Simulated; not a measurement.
## Ti (P6_3/mmc, 2 atoms in the cell): optical mode 1 E2g against strain, fitted and tested on a withheld row

System: Ti (P6_3/mmc, 2 atoms in the cell), 2 Ti in the cell. From the study “Ti (P6_3/mmc, 2 atoms in the cell): modes against biaxial strain in the (0001) plane, that of a and b”.

Method: DFT PBEsol, scalar-relativistic, plane waves, PAW; PAW set soft_1. Settings shared by all rows: cutoff 420 eV. These are harmonic frequencies at zero temperature: anharmonic shifts, linewidths and thermal expansion are left out. The PAW files were made for PBE; the program adapts parts of them to the functional of the run, but their partial waves stay those of PBE, an approximation that was not tested in this session. Only the zone centre was solved, so an instability at another wavevector cannot show here.

Optical modes are counted from below at rest and tracked from member to member by their patterns, and modes that stay within 0.3 cm⁻¹ of each other stand once; labels, where given, are those at rest; the edges not held and the atoms are relaxed in each cell; all runs use 18×18×12 k points and Methfessel-Paxton smearing of 0.2 eV.

Results; the value marked ? is withheld:

| strain (%) | optical mode 1 E2g (cm⁻¹) |
| --- | --- |
| -4 | 109.53 |
| -3 | 114.79 |
| -2 | 119.60 |
| -1 | 124.00 |
| 0 | 127.75 |
| 1 | ? |
| 2 | 133.49 |
| 3 | 135.85 |
| 4 | 138.07 |

What optical mode 1 E2g should the row at strain = 1 % hold? Fit a suitable law to the other rows.

**Law.** A mode that keeps its pattern shifts smoothly with strain, linearly at first; a cubic holds the slope and its change. In symbols, ω = c0 + c1 x + c2 x² + c3 x³, x in %, with optical mode 1 E2g in cm⁻¹.

**Fit.** Least squares on 8 rows gives c0 = 127.603, c1 = 3.4287, c2 = -0.24242 and c3 = 0.0087469.

| strain (%) | computed | fit | computed − fit |
| --- | --- | --- | --- |
| -4 | 109.53 | 109.450 | 0.080 |
| -3 | 114.79 | 114.899 | -0.109 |
| -2 | 119.60 | 119.706 | -0.106 |
| -1 | 124.00 | 123.923 | 0.077 |
| 0 | 127.75 | 127.603 | 0.147 |
| 2 | 133.49 | 133.561 | -0.071 |
| 3 | 135.85 | 135.943 | -0.093 |
| 4 | 138.07 | 137.999 | 0.071 |

At zero strain the mode shifts by 3.43 cm⁻¹, or 2.69 %, for each percent of strain.

**Prediction.** At strain = 1 % the law predicts 130.798 cm⁻¹. The computed value is 130.85 cm⁻¹, 0.052 above the prediction (under 0.1 % of it). The row lies between fitted rows, so this is an interpolation. The miss is smaller than the rms residual of the fit, 0.097.

Measured cost of this study's runs, whether or not they are used above (PBEsol, Ti, 2 atoms, cutoff 420 eV), all on 4 threads of Arm Neoverse V2, shared host:

| run | k-mesh | runs | wall time |
| --- | --- | --- | --- |
| cell relaxation | 18×18×10 | 1 | 8.6 s |
| cell relaxation | 18×18×12 | 9 | 5.4 to 8.6 s each |
| DFPT phonons | 18×18×12 | 9 | 20 to 23 s each |

[Hosts, paths, dates, database ids (printed as entryN), source tags and the programs' standing remarks are cut or masked in the printed files.]
